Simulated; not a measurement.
## Charge state 0 of V_F in KF (Fm-3m)

Aim: the structure, spin and electronic states of V_F in KF (Fm-3m) with charge 0. The model is a cell of 54 host atoms with 1 F taken out.

Program: an electronic-structure code. Level of theory: plane-wave PAW DFT, PBEsol and HSE06; relaxation and single points of a defect supercell. Results are calculated unless marked as measured.

## (1) Set-up

The cell holds 53 atoms: 27 K and 26 F. Cell: a = 11.262 Å, b = 11.262 Å, c = 11.262 Å, α = 60.0°, β = 60.0°, γ = 60.0°. It derives from KF (space group Fm-3m). Nearest the centre at fractional (0.500, 0.500, 0.500): K28 at 2.65 Å, K32 at 2.65 Å, K44 at 2.65 Å, K34 at 2.65 Å, K50 at 2.65 Å, K46 at 2.65 Å, F12 at 3.75 Å, F24 at 3.75 Å.

As a file:

```xyz
53
Lattice="0.0000 7.9632 7.9632 7.9632 0.0000 7.9632 7.9632 7.9632 0.0000" Properties=species:S:1:pos:R:3 pbc="T T T"
K     0.0000    0.0000    0.0000
F     2.6544    2.6544    2.6544
K     2.6544    2.6544    0.0000
F     5.3088    5.3088    2.6544
K     5.3088    5.3088    0.0000
F     7.9632    7.9632    2.6544
K     2.6544    0.0000    2.6544
F     5.3088    2.6544    5.3088
K     5.3088    2.6544    2.6544
F     7.9632    5.3088    5.3088
K     7.9632    5.3088    2.6544
F    10.6177    7.9632    5.3088
K     5.3088    0.0000    5.3088
F     7.9632    2.6544    7.9632
K     7.9632    2.6544    5.3088
F    10.6177    5.3088    7.9632
K    10.6177    5.3088    5.3088
F    13.2721    7.9632    7.9632
K     0.0000    2.6544    2.6544
F     2.6544    5.3088    5.3088
K     2.6544    5.3088    2.6544
F     5.3088    7.9632    5.3088
K     5.3088    7.9632    2.6544
F     7.9632   10.6177    5.3088
K     2.6544    2.6544    5.3088
F     5.3088    5.3088    7.9632
K     5.3088    5.3088    5.3088
K     7.9632    7.9632    5.3088
F    10.6177   10.6177    7.9632
K     5.3088    2.6544    7.9632
F     7.9632    5.3088   10.6177
K     7.9632    5.3088    7.9632
F    10.6177    7.9632   10.6177
K    10.6177    7.9632    7.9632
F    13.2721   10.6177   10.6177
K     0.0000    5.3088    5.3088
F     2.6544    7.9632    7.9632
K     2.6544    7.9632    5.3088
F     5.3088   10.6177    7.9632
K     5.3088   10.6177    5.3088
F     7.9632   13.2721    7.9632
K     2.6544    5.3088    7.9632
F     5.3088    7.9632   10.6177
K     5.3088    7.9632    7.9632
F     7.9632   10.6177   10.6177
K     7.9632   10.6177    7.9632
F    10.6177   13.2721   10.6177
K     5.3088    5.3088   10.6177
F     7.9632    7.9632   13.2721
K     7.9632    7.9632   10.6177
F    10.6177   10.6177   13.2721
K    10.6177   10.6177   10.6177
F    13.2721   13.2721   13.2721
```

Screening for the image-charge correction: ε∞ = 2.02, ε0 = 6.21, from a response run on this crystal (DFPT, PBEsol) at that run's own cell.

The cell's shortest repeat is 11.3 Å.

The total moment is held at 1 μB.

## (2) Geometry, PBEsol

Random displacements of about 0.05 Å break the site symmetry at the start, so that the relaxation can reach a distorted minimum if there is one. Forces are taken at one point at (¼, ¼, ¼). The electron count is odd, so at least one spin is unpaired; this run locks the moment at 1 μB.

File q0_M1.relax/input.yaml:

```yaml
crystal:
  lattice:
    - [0.0, 2.6544134, 2.6544134]
    - [2.6544134, 0.0, 2.6544134]
    - [2.6544134, 2.6544134, 0.0]
  atoms:
    - { symbol: K, position: [0.0, 0.0, 0.0] }
    - { symbol: F, position: [0.5, 0.5, 0.5] }
  supercell: [3, 3, 3]
  defects: [{ vacancy: 27 }]
basis:
  ecutwfc: 420
  xc_grid: 2
hamiltonian:
  xc: pbesol
  pseudopotentials: { kind: paw, paw: { folder: soft_1 }, xc_functional: pbe }
kpoints:
  mp_grid: { grid: [1, 1, 1], shift: [0.25, 0.25, 0.25] }
magnetization:
  spin_polarized: true
  initial_magnetization: 1
  spin_locking: { lock_magnetization: hard }
scf:
  occupations: { method: fixed }
  max_iter: 60
output:
  forces: true
  charged_corrections:
    epsilon: 2.02
    static_epsilon: 6.21
    defect_position: [0.5, 0.5, 0.5]
relax:
  f_tol: 0.02
  max_steps: 60
  random_displacement: { amplitude: 0.05, seed: 7424 }
checkpoint:
  write: "../q0_M1.relax.run"
  compress: false
  write_wavefunctions: true
  write_every: 100000
```

Started as:

```
dft run input.yaml --threads 4 --pin off --max-ram 14131MiB --backend cpu --events-out ev --progress --plain --runs-dir out
```

Numbers of over 12 decimals in the logs are rounded to 6 here.

The log of the run:

```text
[... repeated set-up lines and file paths are left out, and long positions are rounded to six places ...]
Engine: dft, aarch64-unknown-linux-gnu
Pseudopotentials: kind: paw
Pseudopotential: K, paw, valence charge 9, recommended cutoff 420 eV (normal), soft_1/K.paw
Pseudopotential: F, paw, valence charge 7, recommended cutoff 420 eV (normal), soft_1/F.paw
Functional definition: PBEsol
  exchange = pbesol_x
  correlation = pbesol_c
Crystal: 53 atoms, lattice volume = 1009.949 Å³
Basis set: ecut = 420 eV, 19795 PW (Γ), exchange–correlation on 160×160×160 points (8 copies of the dense FFT grid, shifted against one another)
Bands: 266, of which v1, the nominal top of the filled ones, is band 213 counted from 1 (212 counted from 0)
Symmetry: 1 space group operations
k-points: 1
Non-local potential: K, projectors of the file, l = 0: 3, l = 1: 2, l = 2: 2
Non-local potential: F, projectors of the file, l = 0: 2, l = 1: 2, l = 2: 1
PAW form: soft (Blöchl's): semilocal exchange-correlation on the pseudo side does not see the compensation charge
PAW frozen core: K, regenerated for the run's functional, and the local potential with it (the file was generated under x = pbe(κ = 0.804, μ = 0.219515), c = pbe(β = 0.066725))
PAW frozen core: F, regenerated for the run's functional, and the local potential with it (the file was generated under x = pbe(κ = 0.804, μ = 0.219515), c = pbe(β = 0.066725))
PAW one-centre angular grid: K, 110 points (default); XC on 64 Gauss nodes
PAW one-centre angular grid: F, 110 points (default); XC on 64 Gauss nodes
Initial density: superposition of atomic densities (chi_scale 0.1, normalization cell, long waves kept (reshape's long-wave potential 0.42 eV rms))
Starting moments: Σ|m| = 1 μB on 53 of 53 sites
Initial wavefunctions: pseudopotential atomic-orbital guess
Functional: x = pbesol(κ = 0.804, μ = 0.123457), c = pbesol(β = 0.046)
SCF iter   1: F=—  HF=-61907.867301 eV  |F-HF|=—  |Δ(HF+E_count)|=         —  Δρ=1.12e-1 (↑1.10e-1 ↓1.12e-1)  dr2=4.53e2  dr2_m=1.52e-1  M=1.000 μB ∫|m|=1.068 μB  β_m=0.30  ethr=3.10e-3  ⟨swp⟩=6.0  Hψ=1546  notcnv=0  defer=100
preconditioner: auto → Resta (q_TF=auto, 2.362 Å⁻¹)  ε∞=3.2  [insulator: Δε(μ)=0.028 eV  Ē_g=15.008 eV  n_scr=228 (ndim 8)  ℏωp=22.5 eV  f_vac=0.000  ε∞_Penn≈3.2]
spin=Collinear: Resta preconditioning applied to the charge; magnetization (m = ρ↑ − ρ↓) channel mixes plain (no charge-response kernel on spin).
SCF iter   2: F=—  HF=-61817.584155 eV  |F-HF|=—  |Δ(HF+E_count)|=    9.03e1  Δρ=1.95e-2 (↑1.91e-2 ↓1.95e-2)  dr2=2.09e1  dr2_m=6.26e-2  M=1.000 μB ∫|m|=1.041 μB  β_m=0.32  ethr=3.10e-3  ⟨swp⟩=4.5  Hψ=1179  notcnv=0  defer=99
SCF iter   3: F=—  HF=-61813.450811 eV  |F-HF|=—  |Δ(HF+E_count)|=    4.13e0  Δρ=1.28e-2 (↑1.22e-2 ↓1.28e-2)  dr2=8.25e0  dr2_m=2.98e-2  M=1.000 μB ∫|m|=1.028 μB  β_m=0.59  ethr=3.10e-3  ⟨swp⟩=3.0  Hψ=1000  notcnv=0  defer=100
SCF iter   4: F=—  HF=-61811.756381 eV  |F-HF|=—  |Δ(HF+E_count)|=    1.69e0  Δρ=4.71e-3 (↑4.46e-3 ↓4.71e-3)  dr2=5.63e-1  dr2_m=6.75e-4  M=1.000 μB ∫|m|=1.013 μB  β_m=0.63  ethr=1.94e-3  ⟨swp⟩=2.5  Hψ=940  notcnv=0  defer=101
SCF iter   5: F=—  HF=-61811.844383 eV  |F-HF|=—  |Δ(HF+E_count)|=   8.80e-2  Δρ=2.20e-3 (↑2.20e-3 ↓2.19e-3)  dr2=1.35e-1  dr2_m=2.08e-4  M=1.000 μB ∫|m|=1.013 μB  β_m=0.64  ethr=1.32e-4  ⟨swp⟩=3.5  Hψ=901  notcnv=0  defer=103
SCF iter   6: F=—  HF=-61811.904062 eV  |F-HF|=—  |Δ(HF+E_count)|=   5.97e-2  Δρ=4.15e-4 (↑4.10e-4 ↓4.15e-4)  dr2=8.18e-3  dr2_m=2.26e-5  M=1.000 μB ∫|m|=1.014 μB  β_m=0.82  ethr=3.17e-5  ⟨swp⟩=3.0  Hψ=812  notcnv=0  defer=103
SCF iter   7: F=—  HF=-61811.923835 eV  |F-HF|=—  |Δ(HF+E_count)|=   1.98e-2  Δρ=1.17e-4 (↑1.10e-4 ↓1.17e-4)  dr2=6.22e-4  dr2_m=1.67e-6  M=1.000 μB ∫|m|=1.014 μB  β_m=0.91  ethr=1.92e-6  ⟨swp⟩=2.5  Hψ=857  notcnv=0  defer=103
SCF iter   8: F=—  HF=-61811.924671 eV  |F-HF|=—  |Δ(HF+E_count)|=   8.36e-4  Δρ=6.05e-5 (↑5.96e-5 ↓6.05e-5)  dr2=1.02e-4  dr2_m=2.61e-7  M=1.000 μB ∫|m|=1.014 μB  β_m=0.86  ethr=1.46e-7  ⟨swp⟩=2.5  Hψ=768  notcnv=0  defer=103
SCF iter   9: F=—  HF=-61811.924699 eV  |F-HF|=—  |Δ(HF+E_count)|=   2.81e-5  Δρ=3.75e-5 (↑3.75e-5 ↓3.74e-5)  dr2=3.38e-5  dr2_m=5.61e-8  M=1.000 μB ∫|m|=1.014 μB  β_m=0.74  ethr=2.39e-8  ⟨swp⟩=2.0  Hψ=799  notcnv=0  defer=103
SCF iter  10: F=-61811.924700 eV  HF=-61811.924700 eV  |F-HF|=4.63e-7  |Δ(HF+E_count)|=   5.01e-7  Δρ=5.53e-6 (↑5.53e-6 ↓5.17e-6)  dr2=9.65e-7  dr2_m=5.69e-9  M=1.000 μB ∫|m|=1.014 μB  ethr=2.35e-9  ⟨swp⟩=1.0  Hψ=1339  notcnv=0
SCF 1 converged in 10 iterations: F = -61811.924700 eV  dr2 = 9.65e-7
  greatest PAW one-centre occupation: 0.987 electrons in one spin orbital (limit 2), on the K atom at site 27 (counted from 0), in its partial waves of l = 0
relax step   1: F+E_penalty+E_count = -61811.92470022 eV  Δ(F+E_penalty+E_count) = +0.000e0 eV  max|allowed force component| = 3.299e-1 eV/Å  Δτ_max = 0.0000 Å  (10 SCF iters, dr2 threshold 1.00e-5 eV, accepted)
[... the SCF cycles and remarks between the steps are left out from here to the last step ...]
relax step   2: F+E_penalty+E_count = -61812.06973160 eV  Δ(F+E_penalty+E_count) = -1.450e-1 eV  max|allowed force component| = 3.126e-1 eV/Å  Δτ_max = 0.1949 Å  (8 SCF iters, dr2 threshold 6.80e-6 eV, accepted)
relax step   3: F+E_penalty+E_count = -61812.16041382 eV  Δ(F+E_penalty+E_count) = -9.068e-2 eV  max|allowed force component| = 9.369e-3 eV/Å  Δτ_max = 0.0879 Å  (7 SCF iters, dr2 threshold 6.11e-6 eV, accepted)
iter 1 solved again at ethr=3.18e-10 eV; its pass at ethr=3.10e-3 eV (dr2=1.35e-6 eV) is discarded
SCF iter   1: F=—  HF=-61812.160416 eV  |F-HF|=—  |Δ(HF+E_count)|=         —  Δρ=6.83e-6 (↑6.18e-6 ↓6.83e-6)  dr2=1.35e-6  dr2_m=5.40e-9  M=1.000 μB ∫|m|=1.014 μB  β_m=0.30  ethr=3.18e-10  ⟨swp⟩=1.0  Hψ=1370  notcnv=0  defer=103
SCF iter   2: F=—  HF=-61812.160415 eV  |F-HF|=—  |Δ(HF+E_count)|=   8.72e-7  Δρ=2.74e-6 (↑2.31e-6 ↓2.74e-6)  dr2=3.84e-7  dr2_m=3.22e-9  M=1.000 μB ∫|m|=1.014 μB  β_m=0.41  ethr=3.18e-10  ⟨swp⟩=2.0  Hψ=670  notcnv=0  defer=103
SCF iter   3: F=—  HF=-61812.160415 eV  |F-HF|=—  |Δ(HF+E_count)|=   6.12e-7  Δρ=1.31e-6 (↑1.21e-6 ↓1.31e-6)  dr2=1.34e-7  dr2_m=1.02e-9  M=1.000 μB ∫|m|=1.014 μB  β_m=0.70  ethr=9.04e-11  ⟨swp⟩=2.0  Hψ=723  notcnv=0  defer=103
SCF iter   4: F=-61812.160415 eV  HF=-61812.160415 eV  |F-HF|=1.15e-8  |Δ(HF+E_count)|=   1.62e-7  Δρ=1.99e-7 (↑1.68e-7 ↓1.99e-7)  dr2=2.92e-9  dr2_m=3.46e-11  M=1.000 μB ∫|m|=1.014 μB  ethr=2.35e-11  ⟨swp⟩=3.5  Hψ=1336  notcnv=0
SCF 4 converged in 4 iterations: F = -61812.160415 eV  dr2 = 2.92e-9
relax step   4: F+E_penalty+E_count = -61812.16041467 eV  Δ(F+E_penalty+E_count) = -8.472e-7 eV  max|allowed force component| = 9.406e-3 eV/Å  Δτ_max = 0.0000 Å  (4 SCF iters, accepted)
NSCF: frozen V_eff on 1 k-points
the search or the solves at the SCF's close seem to have found levels that the self-consistency loop had missed (the run counts 4). By its estimate they hold under 1e-12 electrons; where the run keeps them, the occupations were computed again with them
SCF converged after 4 iterations
Magnetization: 1.0000 μB (213.0000 up, 212.0000 down)
Absolute magnetization: 1.0164 μB (∫|ρ↑−ρ↓|, with the PAW one-centre terms)
Spin contamination: 0.0003 ħ² per cell (⟨S²⟩ above its minimum at these occupations)
Per-site moments (μB) at R_I (Å): [(0.000567456, 1.084836), (0.000207416, 1.093792), (0.000555625, 1.092184), [... 50 left out ...]
Free energy (F): -61812.160415 eV
Harris-Foulkes:  -61812.160415 eV  (|F-HF|=1.15e-8)
Internal energy: -61812.160415 eV  (E = F + TS)
E sigma→0 (E₀):  -61812.160415 eV
Fermi energy:    6.547402 (↑ 6.547402, ↓ 1.391870) eV
--- Per-component energies (eV) ---
  E_band       = -3323.276768
  E_kinetic    = 12038.660167
  E_local      = -29880.965611  (includes V_loc(G=0)·N_el)
  E_nonlocal   = 2637.529504
  E_hartree    = 10792.861595
  E_xc         = -5614.256116
  E_vxc        = -7018.558105  (∫ρ·V_xc dr)
  E_paw        = -25718.359260  (= ΣΔE_a)
  E_vpaw       = -2685.684500  (= ΣTr[D̂ρ^β])
  E_aug_tail   = 0.018012  (compensation charges beyond the density's cutoff)
  E_ewald      = -26071.665118
  E_core_change = 4.016412  (= ΣΔE_core)
  E_smearing   = -0.000000  (= −TS)
  E_closure    = -0.000000  (closes the sum)
  Σ components = -61812.160415   (vs F -61812.160415, Δ=0.00e0)
--- Forces (eV/Å), atoms counted from 1 ---
  atom   1  K     -0.00018508     0.00069299     0.00144347
  atom   2  F     -0.00072560    -0.00157997    -0.00186302
  [... 9 atoms left out ...]
  atom  12  F     -0.00464994    -0.00361149     0.00460135
  [... 3 atoms left out ...]
  atom  16  F     -0.00445958    -0.00435887    -0.00307354
  [... 11 atoms left out ...]
  atom  28  K      0.00184280    -0.00145929    -0.00617745
  atom  29  F     -0.00826607    -0.00335560    -0.00058524
  [... 1 atom left out ...]
  atom  31  F     -0.00157531     0.00441094    -0.00603803
  atom  32  K     -0.00064216    -0.00370900     0.00508591
  [... 1 atom left out ...]
  atom  34  K      0.00361475     0.00240162     0.00166454
  [... 9 atoms left out ...]
  atom  44  K     -0.00298527    -0.00819744    -0.00064756
  [... 1 atom left out ...]
  atom  46  K      0.00641204     0.00806038     0.00492483
  [... 3 atoms left out ...]
  atom  50  K      0.00272672    -0.00253239     0.00236084
  [... 3 atoms left out ...]
  max |Σ_I F_I| component: 2.85e-6 eV/Å
--- Band table (eV) ---
  k-point 0 ↑: bands = ["-24.5130", "-24.4838", "-24.4793", "-24.4770", [... 258 left out ...] "11.8473", "11.9002", "11.9019", "11.9585"]
  k-point 0 ↓: bands = ["-24.4983", "-24.4672", "-24.4615", "-24.4593", [... 258 left out ...] "11.8781", "11.9291", "11.9308", "11.9794"]
--- Relaxed structure (4 steps of the walk, 4 accepted, 0 SCFs on fresh bases) ---
  F+E_penalty+E_count = -61812.16041467 eV   max|allowed force component| = 9.406e-3 eV/Å
  atoms:
    - { symbol: K, position: [-0.000128, 0.000484, -9.446863096271947e-5] }
    - { symbol: F, position: [0.166423, 0.166955, 0.166422] }
    [... 9 atoms left out ...]
    - { symbol: F, position: [0.165621, 0.500360, 0.834394] }
    [... 3 atoms left out ...]
    - { symbol: F, position: [0.166021, 0.834591, 0.500012] }
    [... 11 atoms left out ...]
    - { symbol: K, position: [0.327064, 0.327520, 0.672816] }
    - { symbol: F, position: [0.499882, 0.500587, 0.834239] }
    [... 1 atom left out ...]
    - { symbol: F, position: [0.499993, 0.834853, 0.165479] }
    - { symbol: K, position: [0.327068, 0.673178, 0.327028] }
    [... 1 atom left out ...]
    - { symbol: K, position: [0.326947, 0.673336, 0.672917] }
    [... 9 atoms left out ...]
    - { symbol: K, position: [0.672951, 0.327260, 0.327254] }
    [... 1 atom left out ...]
    - { symbol: K, position: [0.672756, 0.327324, 0.672726] }
    [... 3 atoms left out ...]
    - { symbol: K, position: [0.672898, 0.673299, 0.327033] }
    [... 3 atoms left out ...]
```

Run time: 1.7 min. Hardware: 4 threads of Arm Neoverse V1, shared host; peak memory 3 GiB; 6.8 min of CPU time.

Step by step:

| step | energy less that of the first step (eV) | largest force component (eV/Å) |
| --- | --- | --- |
| 1 | 0.0000 | 0.3299 |
| 2 | -0.1450 | 0.3126 |
| 3 | -0.2357 | 0.0094 |
| 4 | -0.2357 | 0.0094 |

The atoms that moved most (Å, from the sites as typed, ahead of the random displacement, the mean shift of all atoms taken out):

| atom | dx | dy | dz | length |
| --- | --- | --- | --- | --- |
| K34 | 0.100 | 0.000 | -0.001 | 0.100 |
| K44 | -0.100 | 0.003 | -0.001 | 0.100 |
| K50 | 0.000 | 0.001 | 0.099 | 0.099 |
| K28 | 0.000 | 0.001 | -0.099 | 0.099 |
| K32 | -0.001 | -0.099 | -0.001 | 0.099 |
| K46 | -0.002 | 0.098 | -0.002 | 0.098 |
| F41 | 0.000 | 0.024 | 0.005 | 0.025 |
| F49 | 0.003 | 0.000 | 0.024 | 0.025 |

The largest force component ends at 0.0094 eV/Å, within the tolerance of 0.02 eV/Å. The energy fell by 0.24 eV, counted from the randomly displaced start.

The atoms nearest to the centre after the run:

| atom | distance (Å) |
| --- | --- |
| K28 | 2.751 |
| K46 | 2.751 |
| K44 | 2.751 |
| K32 | 2.755 |
| K50 | 2.757 |
| K34 | 2.757 |
| F24 | 3.760 |
| F22 | 3.761 |
| F43 | 3.762 |
| F39 | 3.762 |
| F10 | 3.764 |
| F16 | 3.765 |
| F45 | 3.766 |
| F26 | 3.766 |
| F12 | 3.766 |
| F29 | 3.767 |

(Part 1 of 3 ends here.)

[Logs are printed without paths, hosts, clocks, repeated set-up lines and the standing remarks that a program may print on its own settings, such as how far it seeks lower states.]

[Hosts, paths, dates, database ids (printed as entryN), source tags and the programs' standing remarks are cut or masked in the printed files.]

[A defect's name tells the site on which it was built; relaxed atoms can leave that site.]

[For some hosts the program warned that the k-mesh of the response run may be too coarse for force constants and the static dielectric constant; such warnings are not shown here.]
